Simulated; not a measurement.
# Al_N (−2) in a 54-atom cell of AlN (F-43m), part 2 of 2

One charge state (−2) of a antisite in AlN (F-43m), run in a cell of 54 host atoms with 1 N taken out and 1 Al put in.

Plane-wave PAW DFT, r2SCAN; relaxation and single points of a defect supercell at fixed charge in a uniform background.

So far: Set-up; Relaxation, r2SCAN.

### 3. Levels and charges at this geometry

Level of this step: plane-wave PAW DFT, r2SCAN; single point of a charged defect supercell on the structure relaxed with r2SCAN.

Defect states can disperse in a cell of this size, so the energy is taken again at a 2×2×2 shifted mesh, on the relaxed structure. This run also reports how far each state near the gap is spread, and the spin density at the nuclei.

The sampling is now a 2×2×2 shifted mesh.

Input file qm2_M2.point/input.yaml:

```yaml
crystal:
  checkpoint: "../qm2_M2.relax.run"
  host: checkpoint
total_charge: -2
basis:
  ecutwfc: 500
  xc_grid: 2
hamiltonian:
  xc: r2scan
kpoints:
  mp_grid: { grid: [2, 2, 2], shift: [0.5, 0.5, 0.5] }
magnetization:
  spin_polarized: true
  initial_magnetization: 2
  spin_locking: { lock_magnetization: hard }
scf:
  occupations: { method: fermi_dirac, width: 0.01 }
  max_iter: 80
output:
  forces: true
  eigenvalues: true
  charged_corrections:
    epsilon: 4.64
    static_epsilon: 8.52
    defect_position: [0.416667, 0.416667, 0.416667]
  eigenstates: { localisation: true }
  populations: true
  efg: {}
checkpoint:
  read: "../qm2_M2.relax.run"
  write: "../qm2_M2.point.run"
  compress: false
  write_wavefunctions: false
  write_every: 100000
```

Started as:

```console
$ dft run input.yaml --threads 4 --pin off --max-ram 7536MiB --backend cpu --events-out ev --progress --plain --runs-dir out
```

Numbers of over 12 decimals in the logs are rounded to 6 here.

What it wrote:

```text
[...]
crystal.checkpoint: the structure is that of <dir>, a `relax` run, at its step 10: its result, under r2scan at a charge of -2 e; 54 atoms read, 0 with a starting moment; crystal.structure_sha256 for this input is
[...]
Crystal: 54 atoms, lattice volume = 563.217 Å³
Basis set: ecut = 500 eV, 14331 PW (Γ), exchange–correlation on 144×144×144 points (8 copies of the dense FFT grid, shifted against one another)
Bands: 163, of which v1, the nominal top of the filled ones, is band 108 counted from 1 (107 counted from 0)
Symmetry: 1 space group operations
[...]
k-points: 4 of 8 (time reversal used)
[...]
Stability of the state it starts from, as read at its close in the collinear treatment: not read, because the mixer in use, unlike msr1, does not test its closes by its own steps (another_mixer); its run was given moments
Starting moments: Σ|m| = 2 μB on 54 of 54 sites; this step starts from the density that it was given
[...]
SCF iter  12: F=-25189.215265 eV  HF=-25189.215265 eV  |F-HF|=2.27e-9  |Δ(HF+E_count)|=   1.99e-8  Δρ=9.03e-7 (↑8.17e-7 ↓9.03e-7)  dr2=1.18e-8  dr2_τ=9.45e-11  dr2_m=3.98e-10  M=2.000 μB ∫|m|=2.251 μB  ethr=1.90e-11  ⟨swp⟩=3.5  Hψ=3329  notcnv=0
SCF 1 converged in 12 iterations: F = -25189.215265 eV  dr2 = 1.18e-8
[...]
this state was not tested for a lower state beside it, because the mixer in use, unlike msr1, does not test its closes by its own steps (another_mixer; see scf.mixing.algorithm and scf.lower_state_search)
SCF converged after 12 iterations
Magnetization: 2.0000 μB (109.0000 up, 107.0000 down)
Absolute magnetization: 2.2660 μB (∫|ρ↑−ρ↓|, with the PAW one-centre terms)
[...]
Per-site moments (μB) at R_I (Å): [(0.00129109, 0.773285), (0.027767, 0.767140), (0.00833077, 0.764145), [... 51 left out ...]
Free energy (F): -25189.215265 eV
[...]
Internal energy: -25189.215265 eV  (E = F + TS)
E sigma→0 (E₀):  -25189.215265 eV
Entropy (-TS):   -0.000000 eV (-0.000 meV/atom)
Fermi energy:    10.524106 (↑ 10.793574, ↓ 10.524105) eV
[...]
--- Forces (eV/Å), atoms counted from 1 ---
  atom   1  Al     0.04557147     0.02112065     0.02221598
  atom   2  N      0.03607179    -0.05256293    -0.05477145
  [... 19 atoms left out ...]
  atom  22  N      0.03782413     0.00695696     0.09300829
  [... 3 atoms left out ...]
  atom  26  N      0.02350643     0.08354518     0.00581211
  atom  27  Al     0.15838639    -0.15643267    -0.15276381
  atom  28  Al    -0.16373112     0.10432525     0.12082619
  atom  29  Al     0.09436344     0.07516344    -0.17983126
  [... 3 atoms left out ...]
  atom  33  Al     0.08405382    -0.17977696     0.06876176
  atom  34  N     -0.14258950    -0.01134256    -0.16687218
  [... 5 atoms left out ...]
  atom  40  N     -0.08038269    -0.08158917     0.06145459
  [... 3 atoms left out ...]
  atom  44  N     -0.08135296     0.06114331    -0.08167671
  atom  45  Al     0.30617831    -0.15111759    -0.16774783
  [... 9 atoms left out ...]
  max |Σ_I F_I| component: 7.29e-2 eV/Å
--- PAW observables at the nuclei: V_zz in 10²¹ V/m², potentials from the cell's mean, atoms counted from 1 ---
  [... 42 lines on atoms farther from the defect left out ...]
  atom  22  N  V_zz =    -2.050625   η = 0.4879   by run symmetry: allowed
            electrostatic potential = -516.988165 V   contact ρ = 1409.378937 e/Å³   contact ρ_s (e/Å³): all electrons +0.164928, valence +0.187295
  [... 6 lines on atoms farther from the defect left out ...]
  atom  26  N  V_zz =    -2.078917   η = 0.4828   by run symmetry: allowed
[...]
atom  27  Al V_zz =    -1.826292   η = 0.5810   by run symmetry: allowed
[...]
atom  28  Al V_zz =    +6.936665   η = 0.0270   by run symmetry: allowed
[...]
atom  29  Al V_zz =    -1.639103   η = 0.4307   by run symmetry: allowed
[...]
atom  33  Al V_zz =    -1.548997   η = 0.4651   by run symmetry: allowed
[...]
atom  34  N  V_zz =    -2.054158   η = 0.4909   by run symmetry: allowed
[...]
atom  40  N  V_zz =    -1.651404   η = 0.5302   by run symmetry: allowed
[...]
atom  44  N  V_zz =    -1.703557   η = 0.5097   by run symmetry: allowed
[...]
atom  45  Al V_zz =    -1.144674   η = 0.8114   by run symmetry: allowed
[...]
--- Charged-cell corrections in eV (Makov–Payne, q = -2.000 e, ε = 4.640 of the electrons, 8.520 with the ions) ---
[...]
E_corr1          = +2.170758  (monopole, q²α_M/2εL)
  F Makov-Payne    = n/a  (the rows are of the electrons' constant alone; dft place-levels tells what screens the charge)
[...]
--- Band table (eV; the first three rows and the last of 8) ---
[...]
[... further k-points left out ...]
--- Löwdin populations: 54 sites ---
  site symbol       q [e]    m [muB]
     0     Al      1.8872     0.0091
     1      N      6.0788     0.0358
  [... 19 atoms left out ...]
    21      N      6.0836     0.0242
  [... 3 atoms left out ...]
    25      N      6.0839     0.0230
    26     Al      2.1946     0.0341
    27     Al      3.5539     0.4936
    28     Al      2.1920     0.0495
  [... 3 atoms left out ...]
    32     Al      2.1889     0.0558
    33      N      6.0832     0.0226
  [... 5 atoms left out ...]
    39      N      6.0776     0.1100
  [... 3 atoms left out ...]
    43      N      6.0789     0.1073
    44     Al      2.2192     0.3004
  [... 9 atoms left out ...]
  spilling = 0.009387 (of n_electrons = 216.000000)
```

Run time: 1.9 min. Hardware: 4 threads of Arm Neoverse V1, shared host; peak memory 2.9 GiB.

Reading the cycles: dr2 is the Hartree energy of the density residual (eV), the measure of convergence; HF is the Harris–Foulkes estimate of the energy, which meets the free energy F at convergence.

Under r2SCAN at a 2×2×2 shifted mesh the largest force component on this structure is 0.31 eV/Å, so it isn't at rest in these settings.

States next to the filling edge at the first k-point, on the run's own zero (eigenstates.tsv). The participation number counts the atoms that a state is spread over, of 54; bands count from 0.

| spin | band | energy (eV) | occupation | participation | largest share on | share |
| --- | --- | --- | --- | --- | --- | --- |
| down | 101 | 6.548 | 1.00 | 19.9 | N36 | 0.09 |
| down | 102 | 6.598 | 1.00 | 21.5 | N36 | 0.09 |
| down | 103 | 6.620 | 1.00 | 21.4 | N48 | 0.09 |
| down | 104 | 6.797 | 1.00 | 10.5 | Al28 | 0.25 |
| down | 105 | 10.171 | 1.00 | 7.7 | Al28 | 0.29 |
| down | 106 | 10.378 | 1.00 | 7.2 | Al28 | 0.30 |
| down | 107 | 11.189 | 0.00 | 8.4 | Al28 | 0.28 |
| down | 108 | 11.515 | 0.00 | 38.4 | Al45 | 0.07 |
| down | 109 | 11.714 | 0.00 | 43.5 | Al7 | 0.05 |
| down | 110 | 11.773 | 0.00 | 46.0 | Al19 | 0.04 |
| down | 111 | 12.197 | 0.00 | 40.2 | Al27 | 0.07 |
| up | 103 | 6.584 | 1.00 | 21.3 | N48 | 0.10 |
| up | 104 | 6.587 | 1.00 | 19.7 | N10 | 0.11 |
| up | 105 | 9.738 | 1.00 | 10.0 | Al28 | 0.26 |
| up | 106 | 9.932 | 1.00 | 12.3 | Al28 | 0.19 |
| up | 107 | 10.184 | 1.00 | 13.8 | Al28 | 0.15 |
| up | 108 | 10.263 | 1.00 | 7.1 | Al28 | 0.30 |
| up | 109 | 11.575 | 0.00 | 41.7 | Al27 | 0.04 |
| up | 110 | 11.737 | 0.00 | 45.5 | Al19 | 0.05 |
| up | 111 | 12.037 | 0.00 | 40.8 | Al27 | 0.07 |
| up | 112 | 12.309 | 0.00 | 47.4 | Al29 | 0.04 |
| up | 113 | 12.553 | 0.00 | 42.1 | Al29 | 0.05 |

Under r2SCAN at the first k-point of a 2×2×2 shifted mesh, the highest filled state is spin down, spread over 7 of 54 atoms, and the lowest empty one, 0.81 eV above it, is spin down, spread over 8 of 54 atoms.

Valence electrons by atom (Löwdin), nearest atoms first, with the excess over far atoms of the same element, which can also hold differences between inequivalent host sites (the log counts sites from 0):

| atom | distance from the centre (Å) | electrons | excess |
| --- | --- | --- | --- |
| Al28 | 0.13 | 3.554 | 1.648 |
| Al27 | 2.16 | 2.195 | 0.289 |
| Al33 | 2.16 | 2.189 | 0.283 |
| Al29 | 2.17 | 2.192 | 0.286 |
| Al45 | 2.39 | 2.219 | 0.313 |
| N40 | 3.16 | 6.078 | 0.001 |
| N44 | 3.16 | 6.079 | 0.002 |
| N26 | 3.17 | 6.084 | 0.007 |

The largest moments in the atoms' spheres: Al28 0.12, N40 0.09, N44 0.08, Al45 0.06, N46 0.04, N16 0.03 μB.

Contact couplings A = (2/3) μ0 ge μB gN μN ρs / (2S h), for each element's most abundant magnetic isotope:

| atom | isotope | distance from the centre (Å) | contact spin density (e/Å³) | A (MHz) |
| --- | --- | --- | --- | --- |
| Al45 | 27Al | 2.39 | 1.99 | 172.1 |
| Al33 | 27Al | 2.16 | 0.541 | 46.8 |
| Al29 | 27Al | 2.17 | 0.472 | 40.7 |
| Al28 | 27Al | 0.13 | 0.471 | 40.7 |
| N40 | 14N | 3.16 | 0.920 | 22.0 |
| N44 | 14N | 3.16 | 0.896 | 21.4 |
| Al27 | 27Al | 2.16 | 0.177 | 15.3 |
| N46 | 14N | 3.20 | 0.591 | 14.1 |
| N8 | 14N | 5.33 | 0.377 | 9.0 |
| N4 | 14N | 5.33 | 0.374 | 9.0 |

From the caveats of place-levels on the r2SCAN run of this state at a 2×2×2 shifted mesh, each cut to its opening words:

- charge −2 (2 μB): it parts from the run at its places by a charge that spreads by about 2.3 Å along one vector (1.3 Å or more is wide), by its potential at epsilon 4.64, taken [...]
- charge −2 (2 μB): its alignment with the host at atomic sites is doubtful: the mean over the far sites moves by +0.3056 eV from their farther parts to their nearer, more than [...]
- charge −2 (2 μB): the host's ions (past the first shell or, of a walk that freed a part, those that it held) aren't shown at rest: they stand up to 0.135 Å off their sites, 1.88 [...]
- charge −2 (2 μB): flagged: stability check not made

### 4. What came out

| Quantity | Value |
| --- | --- |
| charge | −2 |
| total moment | 2.00 μB, locked in the input |
| energy over the lowest state of this charge, uncorrected | 0.28 eV |
| energy gained in the first finished relaxation of this state as set up | 7.77 eV, from the randomly displaced start |
| largest displacement from the ideal sites | 0.51 Å |
| neighbours of Al28 | Al 2.21, Al 2.21, Al 2.21, Al 2.26, N 3.05, N 3.06, N 3.10 Å |
| move of Al28 off its site | 0.14 Å |
| highest filled state at the first k-point | spin down, spread over 7 of 54 atoms |
| lowest empty state at the first k-point | 0.81 eV above it, spin down, spread over 8 of 54 atoms |

What this shows: At charge −2 the cell relaxes by 7.77 eV from its start (a figure that depends in part on that start) in its first finished relaxation; after the last one (r2SCAN) atoms stand up to 0.51 Å from the ideal sites; at the first k-point the highest filled state is spread over 7 of 54 atoms and the lowest empty one lies 0.81 eV above it. place-levels (r2SCAN) holds charge −2 at 0 μB (lowest) and 2 μB (0.18 eV over the lowest), and puts (−1/−2) at 4.16 eV (with band filling) above the valence top, with a gap of 3.93 eV. Another run of this charge, with another spin or start, lies 0.28 eV lower under r2SCAN at a 2×2×2 shifted mesh, so this is not the ground state. The energy fell by 7.769 eV from the randomly displaced start; against the sites as typed, Al45 ends farthest off, by 0.51 Å, once the mean shift is taken out. Under r2SCAN the spin or a carrier reads as spread out; as far as it is, those hyperfine couplings shrink as the cell grows and aren't those of a centre alone. Keep in mind: r2SCAN makes the gap too small and tends to spread out bound carriers; force components of up to 0.31 eV/Å remain in a run at the final settings.

[Logs are printed without paths, hosts, clocks, repeated set-up lines and the standing remarks that a program may print on its own settings, such as how far it seeks lower states.]

[Hosts, paths, dates, database ids (printed as entryN), source tags and the programs' standing remarks are cut or masked in the printed files.]

[A defect's name tells the site on which it was built; relaxed atoms can leave that site.]

[For some hosts the program warned that the k-mesh of the response run may be too coarse for force constants and the static dielectric constant; such warnings are not shown here.]
